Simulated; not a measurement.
# Decaying states in the gap of AgBr

Aim: the decay constants that govern tunnelling through AgBr.

Calculated with an electronic-structure code; PBE DFT, plane waves, PAW files, in the first sound run; inputs show where later runs differ.

This is a report of a sequence of runs, with most program output left out.

## (1) The starting structure

Symmetry: F-43m, No. 216, cubic system. Conventional cell: a = 6.240 Å, b = 6.240 Å, c = 6.240 Å, α = 90.00°, β = 90.00°, γ = 90.00°. Nearest to Ag lie 4 Br at 2.70 Å. Br has 4 Ag at 2.70 Å nearest. Farther neighbours and most contacts between anions are not listed.

## (2) The bulk crystal and its band edges

The energy window and the wavevectors of the next steps follow from the band edges, so these are searched first, off the mesh as well.

Contents of input.yaml:

```yaml
crystal:
  lattice:
    - [0.0, 3.11989634, 3.11989634]
    - [3.11989634, 0.0, 3.11989634]
    - [3.11989634, 3.11989634, 0.0]
  atoms:
    - { symbol: Ag, position: [0.0, 0.0, 0.0] }
    - { symbol: Br, position: [0.25, 0.25, 0.25] }
kpoints:
  mp_grid: { grid: [6, 6, 6] }
  band_path: { path: [VBM, CBM], npoints: 30 }
scf:
  occupations: { method: fixed }
hamiltonian:
  xc: pbe
output:
  eigenvalues: true
```

On the command line:

```bash
> dft run input.yaml --threads 2 --pin off --max-ram 4096MiB --backend cpu --events-out ev --progress --plain --runs-dir out
```

Wall time 4.7 s (2 threads of Arm Neoverse N1, shared host); peak memory 0.28 GiB; 8.1 s of CPU time.

Numbers from this step:

```yaml
free_energy: -10374.4376 eV
fermi_energy: 4.979 eV
gap_on_the_k_mesh: 1.090 eV
gap_on_path: 1.090 eV, by band count; negative where bands overlap
direct_gap_on_path: 1.090 eV
edge_places_on_path: 0, 0 1/A along the path
```

Levels at VBM (eV): -3.95, -3.95, -3.95, -2.41, -2.41, 0.00, 0.00, 0.00, 1.09, 7.24, 7.24, 7.24.

The searched edges give 1.09 eV, as on the mesh.

## (3) Decaying states in the gap

This step: PBE DFT, plane waves, PAW files; complex bands by layer matching along the plane's normal.

The same crystal is laid in a cell whose first two vectors span the (110) plane (indices of the standard conventional cell, whose axes can be ordered otherwise than in the bulk input). At fixed energy and wavevector in the plane the solver finds all kz, real and complex. A few wavevectors are listed, (0, 0) and (0.5, 0) in units of the plane's reciprocal vectors; the slowest state needn't be among them.

Contents of input.yaml:

```yaml
crystal:
  lattice:
    - [6.23979268, 0.0, 0.0]
    - [0.0, 4.4121997172, 0.0]
    - [3.11989634, 2.2060998586, 2.2060998586]
  atoms:
    - { symbol: Ag, position: [0.0, 0.0, 0.0] }
    - { symbol: Br, position: [0.75, 0.5, 0.0] }
kpoints:
  mp_grid: { grid: [10, 10, 10] }
scf:
  occupations: { method: fixed }
hamiltonian:
  xc: pbe
output:
  eigenvalues: true
  transmission:
    leads: [[0, 0]]
    kpoints: [[0.0, 0.0], [0.5, 0.0]]
    e_range: [-1.0, 2.09]
    de: 0.05
```

Elapsed: 95 s, on 2 threads; peak memory 0.55 GiB; 2.2 min of CPU time.

This step gave:

* free energy: -10374.4383 eV
* Fermi energy: 4.978 eV
* level to which the leads are filled: 0.5450 eV from the Fermi level
* decay constant at the filling level, zone centre: 0.1245 Å⁻¹
* decay constant at the filling level, slowest listed point: 0.1245 Å⁻¹

K parallel (0, 0); values up to 1.5 1/Å, a degenerate pair printed once or twice; energies at which all values exceed this have no row. Im kz of the slowest decaying states against energy, zero at the highest filled level on the SCF mesh:

| energy (eV) | decay 1 (Å⁻¹) | decay 2 (Å⁻¹) | decay 3 (Å⁻¹) | decay 4 (Å⁻¹) |
| --- | --- | --- | --- | --- |
| -1.00 | 0.325 | 0.656 | 0.715 | 0.814 |
| -0.90 | 0.335 | 0.655 | 0.784 | 0.816 |
| -0.75 | 0.348 | 0.652 | 0.818 | 0.901 |
| -0.65 | 0.355 | 0.650 | 0.817 | 1.05 |
| -0.50 | 0.364 | 0.646 | 0.812 | 1.07 |
| -0.40 | 0.369 | 0.643 | 0.807 | 1.07 |
| -0.25 | 0.376 | 0.638 | 0.796 | 1.08 |
| -0.15 | 0.380 | 0.634 | 0.784 | 1.09 |
| 0.00 | 0.00201 | 0.0021 | 0.00609 | 0.384 |
| 0.10 | 0.0741 | 0.166 | 0.324 | 0.387 |
| 0.20 | 0.0987 | 0.236 | 0.389 | 0.497 |
| 0.35 | 0.118 | 0.314 | 0.392 | 0.604 |
| 0.45 | 0.123 | 0.359 | 0.393 | 0.594 |
| 0.60 | 0.123 | 0.394 | 0.426 | 0.572 |
| 0.70 | 0.118 | 0.394 | 0.484 | 0.539 |
| 0.85 | 0.101 | 0.394 | 0.530 | 0.777 |
| 0.95 | 0.0814 | 0.393 | 0.541 | 0.797 |
| 1.05 | 0.0454 | 0.392 | 0.552 | 0.818 |
| 1.20 | 0.390 | 0.567 | 0.847 | 1.12 |
| 1.30 | 0.389 | 0.577 | 0.866 | 1.12 |
| 1.45 | 0.386 | 0.591 | 0.896 | 1.08 |
| 1.55 | 0.383 | 0.602 | 0.917 | 1.05 |
| 1.70 | 0.379 | 0.617 | 0.952 | 1.01 |
| 1.80 | 0.376 | 0.629 | 0.979 | 0.980 |
| 1.95 | 0.370 | 0.648 | 0.926 | 1.03 |
| 2.05 | 0.366 | 0.663 | 0.885 | 1.05 |

K parallel (0, 0). The Re kz of states that move upwards by energy, zero at the highest filled level on the SCF mesh:

| energy (eV) | channel 1 (Å⁻¹) | channel 2 (Å⁻¹) | channel 3 (Å⁻¹) |
| --- | --- | --- | --- |
| -1.00 | -0.963 | -0.582 | -0.378 |
| -0.85 | -0.876 | -0.522 | -0.330 |
| -0.70 | -0.788 | -0.464 | -0.283 |
| -0.55 | -0.696 | -0.404 | -0.236 |
| -0.40 | -0.595 | -0.340 | -0.189 |
| -0.25 | -0.474 | -0.266 | -0.140 |
| -0.15 | -0.372 | -0.205 | -0.104 |
| 0.00 | - | - | - |
| 0.15 | - | - | - |
| 0.30 | - | - | - |
| 0.45 | - | - | - |
| 0.60 | - | - | - |
| 0.75 | - | - | - |
| 0.90 | - | - | - |
| 1.05 | - | - | - |
| 1.20 | 0.0800 | - | - |
| 1.30 | 0.114 | - | - |
| 1.45 | 0.157 | - | - |
| 1.60 | 0.195 | - | - |
| 1.75 | 0.230 | - | - |
| 1.90 | 0.264 | - | - |
| 2.05 | 0.297 | - | - |

K parallel (0.5, 0); values up to 1.5 1/Å, a degenerate pair printed once or twice; energies at which all values exceed this have no row. Table of Im kz of the slowest decaying states by energy, zero at the highest filled level on the SCF mesh:

| energy (eV) | decay 1 (Å⁻¹) | decay 2 (Å⁻¹) | decay 3 (Å⁻¹) | decay 4 (Å⁻¹) |
| --- | --- | --- | --- | --- |
| -1.00 | 0.0958 | 0.479 | 0.532 | 0.728 |
| -0.85 | 0.116 | 0.404 | 0.442 | 0.442 |
| -0.70 | 0.354 | 0.635 | 1.02 | 1.16 |
| -0.55 | 0.282 | 0.315 | 0.542 | 1.03 |
| -0.40 | 0.424 | 0.482 | 0.519 | 1.04 |
| -0.25 | 0.381 | 0.575 | 0.626 | 0.626 |
| -0.10 | 0.371 | 0.630 | 0.698 | 1.06 |
| 0.00 | 0.370 | 0.658 | 0.736 | 1.06 |
| 0.05 | 0.370 | 0.671 | 0.752 | 1.07 |
| 0.20 | 0.371 | 0.704 | 0.794 | 1.08 |
| 0.35 | 0.373 | 0.733 | 0.826 | 1.09 |
| 0.50 | 0.374 | 0.760 | 0.851 | 1.11 |
| 0.70 | 0.375 | 0.791 | 0.875 | 1.13 |
| 0.85 | 0.374 | 0.812 | 0.888 | 1.14 |
| 1.00 | 0.373 | 0.705 | 0.898 | 0.898 |
| 1.15 | 0.371 | 0.665 | 0.904 | 1.02 |
| 1.30 | 0.368 | 0.636 | 0.908 | 1.06 |
| 1.45 | 0.363 | 0.611 | 0.910 | 1.09 |
| 1.60 | 0.358 | 0.589 | 0.910 | 1.06 |
| 1.75 | 0.351 | 0.566 | 0.909 | 1.03 |
| 1.90 | 0.342 | 0.544 | 0.907 | 0.991 |
| 2.05 | 0.332 | 0.522 | 0.904 | 0.960 |

At the listed wavevectors the last open channel is at -0.05 eV and the next at +1.10 eV on the grid. At +0.55 eV, the grid energy nearest the filling level (the middle of the gap on the SCF mesh), the slowest state at the listed wavevectors decays with κ = 0.124 Å⁻¹, its amplitude falling by e over 8.0 Å. Through 1 nm of this crystal that state's transmission falls by exp(−2 × 0.124 Å⁻¹ × 10 Å) = 0.083.

## (4) Decay over the two-dimensional zone

The listed points could miss the slowest state, so one energy near mid-gap is solved on a mesh of 12×12.

input.yaml, the sections that differ from step 3:

```yaml
output:
  eigenvalues: true
  transmission: { leads: [[0, 0]], kmesh: [12, 12], e_range: [0.54, 0.55], de: 0.05 }
# crystal, kpoints, scf, hamiltonian: as in step 3
```

Elapsed: 83 s, on 2 threads; peak memory 0.49 GiB.

Numbers from this step:

| Property | Result |
| --- | --- |
| least decay constant on the mesh | 0.1246 Å⁻¹ |

Slowest decay constant (1/Å; 0 where a channel is open) over k1 and k2. At 0.5400 eV from the Fermi level.

Ten even steps from '0' (0.125) to '9' (0.377):
```
766666666666
766555555566
986544444568
998543234589
999741114799
999841014899
999741114799
998543234589
986544444568
766555555566
766666666666
667777877776
```
Columns: k1 (b1) from -0.5 to 0.417; rows upwards: k2 (b2) from -0.5 to 0.417.

The least value on the mesh is 0.125 Å⁻¹ at +0.54 eV. At that energy the listed points give about 0.125 Å⁻¹ by interpolation, so the mesh holds no clearly slower state.

## (5) A check of the settings

This step: PBEsol DFT, plane waves, PAW files; complex bands by layer matching along the plane's normal; changed: scf.mixing.preconditioner = "resta", hamiltonian.xc = "pbesol".

This run repeats an earlier one, its twin (the complex run, plane (110)), with two settings changed (hamiltonian.xc, scf.mixing.preconditioner; files written aside). It is meant to test how much rests on the functional and whether the numerical route changes the result or only the time. Where the input is shown as a difference, that is against the step before, not the twin.

input.yaml, the sections that differ from step 4:

```yaml
scf:
  occupations: { method: fixed }
  mixing: { preconditioner: resta }
hamiltonian:
  xc: pbesol
output:
  eigenvalues: true
  transmission:
    leads: [[0, 0]]
    kpoints: [[0.0, 0.0], [0.5, 0.0]]
    e_range: [-1.0, 2.09]
    de: 0.05
# crystal, kpoints: as in step 4
```

Wall time 98 s (2 threads); peak memory 0.55 GiB.

This step gave:

```yaml
free_energy: -10259.2228 eV
fermi_energy: 4.856 eV
gap_on_the_k_mesh: 0.9468 eV
level_to_which_the_leads_are_filled: 0.4734 eV from the Fermi level
decay_constant_at_the_filling_level_zone_centre: 0.1104 Å⁻¹
decay_constant_at_the_filling_level_slowest_listed_point: 0.1104 Å⁻¹
```

K parallel (0, 0); values up to 1.5 1/Å, a degenerate pair printed once or twice; energies at which all values exceed this have no row. Im kz of the slowest decaying states against energy, zero at the highest filled level on the SCF mesh:

| energy (eV) | decay 1 (Å⁻¹) | decay 2 (Å⁻¹) | decay 3 (Å⁻¹) | decay 4 (Å⁻¹) |
| --- | --- | --- | --- | --- |
| -1.000 | 0.322 | 0.642 | 0.730 | 0.809 |
| -0.800 | 0.340 | 0.639 | 0.813 | 0.879 |
| -0.600 | 0.354 | 0.635 | 0.811 | 1.06 |
| -0.400 | 0.365 | 0.629 | 0.803 | 1.07 |
| -0.200 | 0.374 | 0.622 | 0.785 | 1.09 |
| 0.000 | 6.9e-4 | 0.00173 | 0.00554 | 0.380 |
| 0.200 | 0.0919 | 0.234 | 0.384 | 0.496 |
| 0.400 | 0.110 | 0.335 | 0.387 | 0.585 |
| 0.600 | 0.105 | 0.388 | 0.426 | 0.556 |
| 0.800 | 0.0783 | 0.388 | 0.516 | 0.762 |
| 1.000 | 0.386 | 0.539 | 0.804 | 1.11 |
| 1.200 | 0.383 | 0.560 | 0.843 | 1.12 |
| 1.400 | 0.379 | 0.580 | 0.883 | 1.07 |
| 1.600 | 0.374 | 0.601 | 0.925 | 1.02 |
| 1.800 | 0.367 | 0.624 | 0.958 | 0.977 |
| 2.000 | 0.359 | 0.653 | 0.879 | 1.04 |

K parallel (0, 0). Table of Re kz of states that move upwards by energy, zero at the highest filled level on the SCF mesh:

| energy (eV) | channel 1 (Å⁻¹) | channel 2 (Å⁻¹) | channel 3 (Å⁻¹) |
| --- | --- | --- | --- |
| -1.00 | -0.957 | -0.575 | -0.371 |
| -0.90 | -0.900 | -0.536 | -0.338 |
| -0.85 | -0.871 | -0.517 | -0.323 |
| -0.75 | -0.813 | -0.479 | -0.291 |
| -0.65 | -0.754 | -0.440 | -0.260 |
| -0.60 | -0.724 | -0.420 | -0.245 |
| -0.50 | -0.661 | -0.380 | -0.214 |
| -0.40 | -0.592 | -0.337 | -0.183 |
| -0.35 | -0.555 | -0.314 | -0.167 |
| -0.25 | -0.472 | -0.264 | -0.135 |
| -0.20 | -0.425 | -0.235 | -0.117 |
| -0.10 | -0.304 | -0.166 | -0.0786 |
| 0.00 | - | - | - |
| 0.05 | - | - | - |
| 0.15 | - | - | - |
| 0.25 | - | - | - |
| 0.30 | - | - | - |
| 0.40 | - | - | - |
| 0.50 | - | - | - |
| 0.55 | - | - | - |
| 0.65 | - | - | - |
| 0.75 | - | - | - |
| 0.80 | - | - | - |
| 0.90 | - | - | - |
| 1.00 | 0.0521 | - | - |
| 1.05 | 0.0741 | - | - |
| 1.15 | 0.108 | - | - |
| 1.25 | 0.137 | - | - |
| 1.30 | 0.150 | - | - |
| 1.40 | 0.176 | - | - |
| 1.45 | 0.188 | - | - |
| 1.55 | 0.212 | - | - |
| 1.65 | 0.235 | - | - |
| 1.70 | 0.246 | - | - |
| 1.80 | 0.268 | - | - |
| 1.90 | 0.290 | - | - |
| 1.95 | 0.301 | - | - |
| 2.05 | 0.322 | - | - |

K parallel (0.5, 0); values up to 1.5 1/Å, a degenerate pair printed once or twice; energies at which all values exceed this have no row. Table of Im kz of the slowest decaying states by energy, zero at the highest filled level on the SCF mesh:

| energy (eV) | decay 1 (Å⁻¹) | decay 2 (Å⁻¹) | decay 3 (Å⁻¹) | decay 4 (Å⁻¹) |
| --- | --- | --- | --- | --- |
| -1.00 | 0.103 | 0.479 | 0.524 | 0.711 |
| -0.90 | 0.120 | 0.446 | 0.457 | 0.685 |
| -0.75 | 0.0617 | 0.165 | 0.395 | 0.633 |
| -0.65 | 0.271 | 0.271 | 0.581 | 1.02 |
| -0.50 | 0.388 | 0.388 | 0.412 | 0.464 |
| -0.40 | 0.403 | 0.492 | 0.522 | 1.03 |
| -0.25 | 0.372 | 0.577 | 0.627 | 1.04 |
| -0.15 | 0.366 | 0.614 | 0.677 | 1.05 |
| 0.00 | 0.364 | 0.658 | 0.736 | 1.06 |
| 0.10 | 0.364 | 0.681 | 0.767 | 1.06 |
| 0.20 | 0.366 | 0.703 | 0.793 | 1.07 |
| 0.35 | 0.367 | 0.732 | 0.732 | 0.825 |
| 0.45 | 0.368 | 0.750 | 0.842 | 1.09 |
| 0.60 | 0.369 | 0.775 | 0.863 | 1.11 |
| 0.70 | 0.369 | 0.791 | 0.873 | 1.12 |
| 0.85 | 0.368 | 0.717 | 0.886 | 0.907 |
| 0.95 | 0.367 | 0.681 | 0.892 | 0.966 |
| 1.05 | 0.366 | 0.656 | 0.897 | 1.01 |
| 1.20 | 0.363 | 0.627 | 0.902 | 1.06 |
| 1.30 | 0.360 | 0.610 | 0.904 | 1.08 |
| 1.45 | 0.355 | 0.587 | 0.906 | 1.09 |
| 1.55 | 0.351 | 0.572 | 0.906 | 1.06 |
| 1.70 | 0.344 | 0.550 | 0.905 | 1.02 |
| 1.80 | 0.338 | 0.536 | 0.904 | 0.996 |
| 1.95 | 0.328 | 0.513 | 0.901 | 0.963 |
| 2.05 | 0.320 | 0.497 | 0.899 | 0.943 |

The least decay constant is 0.110 Å⁻¹ against 0.124 Å⁻¹ in the twin: a change of -11 %.

## (6) What came out

* band gap: 1.09 eV
* least decay constant at mid-gap, normal to (110): 0.124 Å⁻¹
* least decay constant on a mesh, normal to (110): 0.125 Å⁻¹

What this shows: With PBE, the slowest decay at the wavevectors tried is κ = 0.124 Å⁻¹, normal to (110). Through such a film the transmission near mid-gap falls as exp(−2κd), a factor of ten every 9.2 Å. A free electron under a barrier of half the gap would need a mass of 0.11 mₑ to decay at this rate. A semilocal functional narrows gaps, so real decay constants are likely larger.

[Logs are printed without paths, hosts, clocks, repeated set-up lines and the standing remarks that a program may print on its own settings, such as how far it seeks lower states.]

[Hosts, paths, dates, database ids (printed as entryN), source tags and the programs' standing remarks are cut or masked in the printed files.]
